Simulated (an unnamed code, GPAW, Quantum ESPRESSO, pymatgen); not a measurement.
# Which functional reproduces the cell of TiSb2?, part 2 of 2

A determination of TiSb2 (doi:10.1021/ic070284p, 2007; from the Crystallography Open Database) has the symmetry I4/mcm by its coordinates and, in the standard setting, a = 6.6600 Å, c = 5.8180 Å, at 293 K. Of 1 other database entry left by a screen for date, conditions and known doubts (one for each paper, copies merged, outliers from papers on other subjects dropped), 1 agrees within 0.3 % on the edges; its volume differs by -0.4 %. The calculations give a static lattice, without the thermal and zero-point expansion that the measured cell holds, so a cell somewhat smaller than measured can be the better one. How near does each level of theory come, and at what cost?

Plane-wave DFT relaxations.

So far, conv a (Å): step 2 (PBEsol, the base run) 6.64; step 3 (LDA) 6.58; step 5 (r2SCAN, cutoff 500 eV) 6.70.

### 6. r2SCAN+rVV10

Level of this step: DFT, r2SCAN+rVV10, plane waves, PAW files of the set soft_1, scalar-relativistic, no spin, cell and ions relaxed at zero pressure, no thermal or zero-point expansion; PAW set soft_1 (unnamed code).

Semilocal functionals miss long-range dispersion, so an attractive term is added, which should shrink the cell. rVV10 is a nonlocal functional of the density, not a sum over atom pairs. The cutoff is 500 eV.

input.yaml

```yaml
crystal:
  lattice:
    - [-3.33, 3.33, 2.909]
    - [3.33, -3.33, 2.909]
    - [3.33, 3.33, -2.909]
  atoms:
    - { symbol: Ti, position: [0.25, 0.25, 0.0] }
    - { symbol: Ti, position: [0.75, 0.75, 0.0] }
    - { symbol: Sb, position: [0.65156, 0.15156, 0.80312] }
    - { symbol: Sb, position: [0.15156, 0.34844, 0.5] }
    - { symbol: Sb, position: [0.34844, 0.84844, 0.19688] }
    - { symbol: Sb, position: [0.84844, 0.65156, 0.5] }
kpoints:
  mp_grid: { grid: [8, 8, 8] }
scf:
  occupations: { method: fermi_dirac, width: 0.05 }
hamiltonian:
  xc: r2scan
  pseudopotentials: { kind: paw, paw: { folder: soft_1 } }
  dispersion: rvv10
relax:
  f_tol: 0.01
  max_steps: 60
  cell: { stress_tol: 0.02 }
output:
  forces: true
  stress: true
```

Started as:

```
$ dft run input.yaml --threads 4 --pin off --max-ram 10240MiB --backend cpu --events-out ev --progress --plain --runs-dir out
```

Numbers of over 12 decimals in the logs are rounded to 6 here.

The program printed:

```text
[...]
Crystal: 6 atoms, lattice volume = 129.030 Å³
Basis set: ecut = 500 eV, 3251 PW (Γ), exchange–correlation on 192×192×192 points (64 copies of the dense FFT grid, shifted against one another)
Bands: 51, of which v1, the nominal top of the filled ones, is band 42 counted from 1 (41 counted from 0)
Symmetry: 16 space group operations
[...]
k-points: 59 of 512
[...]
cell:  # Å, volume = 128.6214 Å³
    - [-3.336869, 3.336869, 2.887852]
    - [3.336869, -3.336869, 2.887852]
    - [3.336869, 3.336869, -2.887852]
  atoms:
    - { symbol: Ti, position: [0.250000, 0.250000, 0] }
    - { symbol: Ti, position: [0.750000, 0.750000, 0] }
    - { symbol: Sb, position: [0.651934, 0.151934, 0.803867] }
    - { symbol: Sb, position: [0.151934, 0.348066, 0.5] }
    - { symbol: Sb, position: [0.348066, 0.848066, 0.196133] }
    - { symbol: Sb, position: [0.848066, 0.651934, 0.500000] }
[key lines of the parts left out:]
SCF converged after 6 iterations
Free energy (F): -30999.010628 eV
Fermi energy:    13.883917 eV
P = ⅓ Tr σ = 0.0018 GPa (0.018 kbar)
```

Elapsed: 80 s, on 4 threads of Arm Neoverse V1, shared host; peak memory 1.2 GiB.

Conventional cell: a = 6.6737 Å (+0.21 %), c = 5.7757 Å (-0.73 %); volume 21.437 Å³ an atom.

r2SCAN+rVV10: volume error -0.3 %, against +0.9 % for r2SCAN; the edges move by 0.53 % at most.

### 7. PBEsol-D3(BJ)

A dispersion term is added to PBEsol, to see how much it pulls the cell in.

input.yaml, as its differences from that of step 6:

```diff
@@ -17,5 +17,5 @@
 hamiltonian:
-  xc: r2scan
-  pseudopotentials: { kind: paw, paw: { folder: soft_1 } }
-  dispersion: rvv10
+  xc: pbesol
+  pseudopotentials: { kind: paw, paw: { folder: soft_1 }, xc_functional: pbe }
+  dispersion: d3bj
 relax:
```

The program printed:

```text
[...]
Crystal: 6 atoms, lattice volume = 129.030 Å³
Basis set: ecut = 420 eV, 2513 PW (Γ), exchange–correlation on 80×80×80 points (8 copies of the dense FFT grid, shifted against one another)
Bands: 51, of which v1, the nominal top of the filled ones, is band 42 counted from 1 (41 counted from 0)
Symmetry: 16 space group operations
[...]
k-points: 59 of 512
[...]
cell:  # Å, volume = 119.9636 Å³
    - [-3.272078, 3.272078, 2.801188]
    - [3.272078, -3.272078, 2.801188]
    - [3.272078, 3.272078, -2.801188]
  atoms:
    - { symbol: Ti, position: [0.25, 0.25, 0] }
    - { symbol: Ti, position: [0.750000, 0.750000, 0] }
    - { symbol: Sb, position: [0.653269, 0.153269, 0.806538] }
    - { symbol: Sb, position: [0.153269, 0.346731, 0.500000] }
    - { symbol: Sb, position: [0.346731, 0.846731, 0.193462] }
    - { symbol: Sb, position: [0.846731, 0.653269, 0.500000] }
[key lines of the parts left out:]
SCF converged after 6 iterations
Free energy (F): -30586.966693 eV
Fermi energy:    15.045546 eV
P = ⅓ Tr σ = 0.0098 GPa (0.098 kbar)
```

It took 33 s on 4 threads; peak memory 0.67 GiB.

Conventional cell: a = 6.5442 Å (-1.74 %), c = 5.6024 Å (-3.71 %); volume 19.994 Å³ an atom.

PBEsol-D3(BJ): volume error -7.0 %, against -2.5 % for PBEsol; the edges move by 1.92 % at most.

### 8. All runs together

| run | Δa (%) | Δc (%) | c/a | ΔV (%) | largest atom shift from the start (Å) | wall time |
| --- | --- | --- | --- | --- | --- | --- |
| PBEsol | -0.36 | -1.82 | 0.8608 | -2.5 | 0.014 | 38 s |
| LDA | -1.21 | -2.53 | 0.8619 | -4.9 | 0.016 | 35 s |
| r2SCAN | +0.54 | -0.19 | 0.8672 | +0.9 | 0.003 | 64 s |
| r2SCAN+rVV10 | +0.21 | -0.73 | 0.8654 | -0.3 | 0.004 | 80 s |
| PBEsol-D3(BJ) | -1.74 | -3.71 | 0.8561 | -7.0 | 0.016 | 33 s |

The measured c/a is 0.8736. Shifts are changes of fractional coordinates times the final cell. The unnamed code times are on 4 threads of Arm Neoverse V1, shared host.

### 9. Summary of results

| Quantity | Value |
| --- | --- |
| measured volume | 21.505 Å³ an atom |
| range over the levels shown, base settings | -7.0 to +0.9 % |
| a, r2SCAN+rVV10 | 6.6737 Å (measured 6.6600 Å) |
| c, r2SCAN+rVV10 | 5.7757 Å (measured 5.8180 Å) |

Among the levels shown here at base settings, nearest the measured volume is r2SCAN+rVV10 (-0.3 %) and furthest PBEsol-D3(BJ) (-7.0 %). Thermal and zero-point motion add to the measured volume, from a few tenths of a percent in stiff or open networks to a few percent in soft salts, soft metals and crystals of the lightest elements, and a static lattice lacks it, so the fair target lies somewhat below the measured value, by an amount that wasn't calculated. The other entries differ from the reference by up to 0.4 % in volume. The order among levels that lie close together is therefore not settled, and convergence was looked at for the base level at most. PBEsol adds 2.4 points of volume to LDA, and both lie below the measurement. Dispersion changes the volume by -1.2 points in r2SCAN+rVV10 and -4.5 points in PBEsol-D3(BJ). Pairwise terms ignore metallic screening; in a metal they tend to overbind, and a gain from them may be a cancelling of errors. Among the unnamed-code levels shown, wall times run from 33 s (PBEsol-D3(BJ)) to 80 s (r2SCAN+rVV10); they depend on the number of relaxation steps and on a shared host as well as on the functional. The series held 17 more runs that this account leaves out, of which 6 used unsound settings on purpose and 3 others didn't finish. A further level at base settings is among them, so «nearest», «furthest» and the ranges hold for the levels shown alone.

[Logs are printed without paths, hosts, clocks, repeated set-up lines and the standing remarks that a program may print on its own settings, such as how far it seeks lower states.]

[Hosts, paths, dates, database ids (printed as entryN), source tags and the programs' standing remarks are cut or masked in the printed files.]

[Quantum ESPRESSO's closing line is left out.]

[This study's Quantum ESPRESSO runs used version 7.5.]
